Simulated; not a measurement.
# Ta2NiO6: parallel and opposed starts, part 3 of 3

A self-consistent run ends on one state, which hangs on the start. Several orders of Ta2NiO6 are therefore started and their energies compared.

Plane-wave spin-polarised DFT; first run at PBEsol with U = 6 eV on Ni d; each input names its own settings.

So far, largest site moment (μB): step 2 (order 1, typed as ferro ++) 1.70; step 4 (run 3 (antiferro q=(0,1/2,0) +−+−)) 1.69; step 5 (run 4 (antiferro q=(1/2,1/2,0) +−+−)) 1.70; step 6 (start 5: antiferro q=(0,0,1/2) +−+−) 1.70; step 7 (start 6: antiferro +−) 1.70.

## Step 8: Run 7 (ferro ++)

Level of this step: PBEsol with U = 6 eV on Ni d; plane-wave spin-polarised DFT, collinear, default PAW files, self-consistent single point.

An open shell under U can end in several orbital states, so this order is run again from the occupation matrices of the lowest run so far.

Contents of input.yaml:

```yaml
crystal:
  lattice:
    - [4.7219, 0.0, 0.0]
    - [0.0, 4.7219, 0.0]
    - [0.0, 0.0, 9.15]
  atoms:
    - { symbol: Ta, position: [0.0, 0.0, 0.3316] }
    - { symbol: Ta, position: [0.5, 0.5, 0.8316] }
    - { symbol: Ta, position: [0.5, 0.5, 0.1684] }
    - { symbol: Ta, position: [0.0, 0.0, 0.6684] }
    - { symbol: Ni, position: [0.0, 0.0, 0.0], spin: 2.0 }
    - { symbol: Ni, position: [0.5, 0.5, 0.5], spin: 2.0 }
    - { symbol: O, position: [0.307, 0.307, 0.0] }
    - { symbol: O, position: [0.193, 0.807, 0.5] }
    - { symbol: O, position: [0.693, 0.693, 0.0] }
    - { symbol: O, position: [0.807, 0.193, 0.5] }
    - { symbol: O, position: [0.297, 0.297, 0.327] }
    - { symbol: O, position: [0.203, 0.797, 0.827] }
    - { symbol: O, position: [0.703, 0.703, 0.327] }
    - { symbol: O, position: [0.797, 0.203, 0.827] }
    - { symbol: O, position: [0.797, 0.203, 0.173] }
    - { symbol: O, position: [0.703, 0.703, 0.673] }
    - { symbol: O, position: [0.203, 0.797, 0.173] }
    - { symbol: O, position: [0.297, 0.297, 0.673] }
magnetization:
  spin_polarized: true
kpoints:
  mp_grid: { grid: [6, 6, 4] }
hamiltonian:
  xc: pbesol
  hubbard:
    occupation_matrices:
      a4_more:
        matrix:
          - [0.9956, 0.0, 0.0, 0.0, 0.002]
          - [0.0, 0.996, 0.0016, 0.0, 0.0]
          - [0.0, 0.0016, 0.996, 0.0, 0.0]
          - [0.0, 0.0, 0.0, 0.9973, 0.0]
          - [0.002, 0.0, 0.0, 0.0, 0.9912]
      a4_less:
        matrix:
          - [0.7472, 0.0, 0.0, 0.0, 0.3888]
          - [0.0, 0.5685, 0.4272, 0.0, 0.0]
          - [0.0, 0.4272, 0.5685, 0.0, 0.0]
          - [0.0, 0.0, 0.0, 0.9952, 0.0]
          - [0.3888, 0.0, 0.0, 0.0, 0.3791]
      a5_more:
        matrix:
          - [0.9956, 0.0, 0.0, 0.0, -0.002]
          - [0.0, 0.996, -0.0016, 0.0, 0.0]
          - [0.0, -0.0016, 0.996, 0.0, 0.0]
          - [0.0, 0.0, 0.0, 0.9973, 0.0]
          - [-0.002, 0.0, 0.0, 0.0, 0.9912]
      a5_less:
        matrix:
          - [0.7472, 0.0, 0.0, 0.0, -0.3888]
          - [0.0, 0.5685, -0.4272, 0.0, 0.0]
          - [0.0, -0.4272, 0.5685, 0.0, 0.0]
          - [0.0, 0.0, 0.0, 0.9952, 0.0]
          - [-0.3888, 0.0, 0.0, 0.0, 0.3791]
    sites:
      - { site: 4, l: d, u_eff: 6.0, starting_ns: [{ spin: up, occupation_matrix: a4_more }, { spin: down, occupation_matrix: a4_less }] }
      - { site: 5, l: d, u_eff: 6.0, starting_ns: [{ spin: up, occupation_matrix: a5_more }, { spin: down, occupation_matrix: a5_less }] }
scf:
  occupations: { method: fermi_dirac, width: 0.1 }
  lower_state_search: "off"
checkpoint:
  write: ground.run
  compress: false
  write_wavefunctions: false
  write_every: 100000
```

On the command line:

```bash
$ dft run input.yaml --threads 32 --pin off --max-ram 143360MiB --backend cuda --events-out ev --progress --plain --runs-dir out
```

Numbers of over 12 decimals in the logs are rounded to 6 here.

The program printed:

```text
[...]
GPU FFT provider: cuFFT
GPU libraries: cuBLAS 13.8.1, cuFFT 12.4.0, cuSOLVER 12.3.2
[...]
Crystal: 18 atoms, lattice volume = 204.012 Å³
Basis set: ecut = 420 eV, 3983 PW (Γ)
Bands: 100, of which v1, the nominal top of the filled ones, is band 80 counted from 1 (79 counted from 0)
Symmetry: 16 space group operations
[...]
k-points: 30 of 144
[...]
Free energy (F): -57576.322445 eV
[...]
Internal energy: -57576.322444 eV  (E = F + TS)
E sigma→0 (E₀):  -57576.322444 eV
Entropy (-TS):   -0.000001 eV (-0.000 meV/atom)
Fermi energy:    11.095794 eV
[...]
--- Specified on-site occupations, and those of the state reported ---
  electrons in the specified blocks: 16.4692 specified, 16.4665 found
[...]
Occupation matrices written to <dir>
[key lines of the parts left out:]
SCF converged after 15 iterations
Magnetization: 4.0000 μB (82.0000 up, 78.0000 down)
```

It took 2.2 s on 1 × NVIDIA GB200 with 32 threads of Arm Neoverse V2, shared host; peak memory 1.2 GiB.

The run ends ferromagnetic, with moments up to 1.70 μB.

It ends on the same state as the earlier run of this order.

## Step 9: The states side by side

Lowest of the starts tried; no proof of the ground state. Ranking, by row:

```
                 typed order        final state  order kept  energy over the lowest (meV an atom)  energy (meV a magnetic atom)  largest moment (μB)  net moment (μB a cell)  atoms
  antiferro q=(0,1/2,0) +-+-  antiferromagnetic         yes                                     0                             0                1.694                       0     36
                antiferro +-  antiferromagnetic         yes                                 0.441                         3.966                1.697                       0     18
  antiferro q=(0,0,1/2) +-+-  antiferromagnetic         yes                                 0.451                         4.057                1.697                       0     36
                    ferro ++      ferromagnetic         yes                                 0.466                         4.197                1.697                       4     18
antiferro q=(1/2,1/2,0) +-+-  antiferromagnetic         yes                                 0.479                          4.31                1.697                       0     36
```

## Step 10: Do the couplings give these energies?

Couplings from a run on the lowest state (constrained moments), the nearest shells, then any above a tenth of the largest J:

```csv
pair,distance (Å),mean J (meV),range within the shell (meV)
Ni–Ni,4.72,0.0290,0
Ni–Ni,5.66,-0.0110,0.0052
Ni–Ni,6.68,-0.518,1.3
Ni–Ni,8.76,0.00127,0
Ni–Ni,9.15,-0.00432,0
Ni–Ni,9.44,-4.6e-4,0
Ni–Ni,10.30,2.0e-5,0
```

With E = −Σ J e·e over ordered pairs, summed pair by pair out to 10.56 Å, the orders cost (meV a magnetic atom):

| typed order | self-consistent | from the couplings |
| --- | --- | --- |
| antiferro q=(0,1/2,0) +-+- | 0.0 | 0.0 |
| antiferro +- | 4.0 | 4.0 |
| antiferro q=(0,0,1/2) +-+- | 4.1 | 4.0 |
| ferro ++ | 4.2 | 4.1 |
| antiferro q=(1/2,1/2,0) +-+- | 4.3 | 4.3 |

## Step 11: Outcome

| Item | Value |
| --- | --- |
| lowest state found | antiferromagnetic (typed antiferro q=(0,1/2,0) +−+−) |
| largest site moment in that state | 1.69 μB |
| net moment a cell in that state | 0 μB |
| next state | antiferromagnetic, 3.97 meV a magnetic atom higher |

What this shows: Of the runs that finished, the antiferromagnetic state from the start «antiferro q=(0,1/2,0) +−+−» lies lowest, with moments up to 1.69 μB, 4.0 meV a magnetic atom below the next, another antiferromagnetic state. The moments on Ni change by no more than 1 % between the orders, so they keep their size. A coupling run on the lowest state with moments reads a negative rotation (-1.4 meV a cell at q = (0.17, 0.33, -0.50) of its cell, a point of a coarse mesh), so another order, collinear or not, may lie lower; for orders in the ranking the self-consistent energies outweigh this reading. The couplings rank the orders as the self-consistent runs do; the largest miss is 0.0704 meV, on an order at 4.20 meV.

To bear in mind: Only 5 distinct collinear end states were compared; further patterns, canted and longer-period orders are not in the ranking. Computed site moments are spin alone, inside a sphere; measured ones hold the orbital part as well. The cell is a database entry; whether it is the phase that this substance takes at low temperature was not checked, so the results belong to this structure alone. The program's own search for lower states was off in the run that this rests on.

Comparison with the measured values:

| quantity | measured | PBEsol with U = 6 eV on Ni d |
| --- | --- | --- |
| moment (Ni) (μB) | 1.93 | 1.69 (-12.2 %) |

Measured values from arxiv:1401.2401 (2014).

How well it matches: The moment is off by -12.2 %. No cell relaxation is part of this session.

[Logs and program files are shortened in this print: banners, set-up blocks, solver, clock and traceback lines can be left out without a mark of their own.]

[Logs are printed without paths, hosts, clocks, repeated set-up lines and the standing remarks that a program may print on its own settings, such as how far it seeks lower states.]

[Hosts, paths, dates, database ids (printed as entryN), source tags and the programs' standing remarks are cut or masked in the printed files.]

[Where a cell is said to come from a database of computed structures, the database is the Materials Project.]
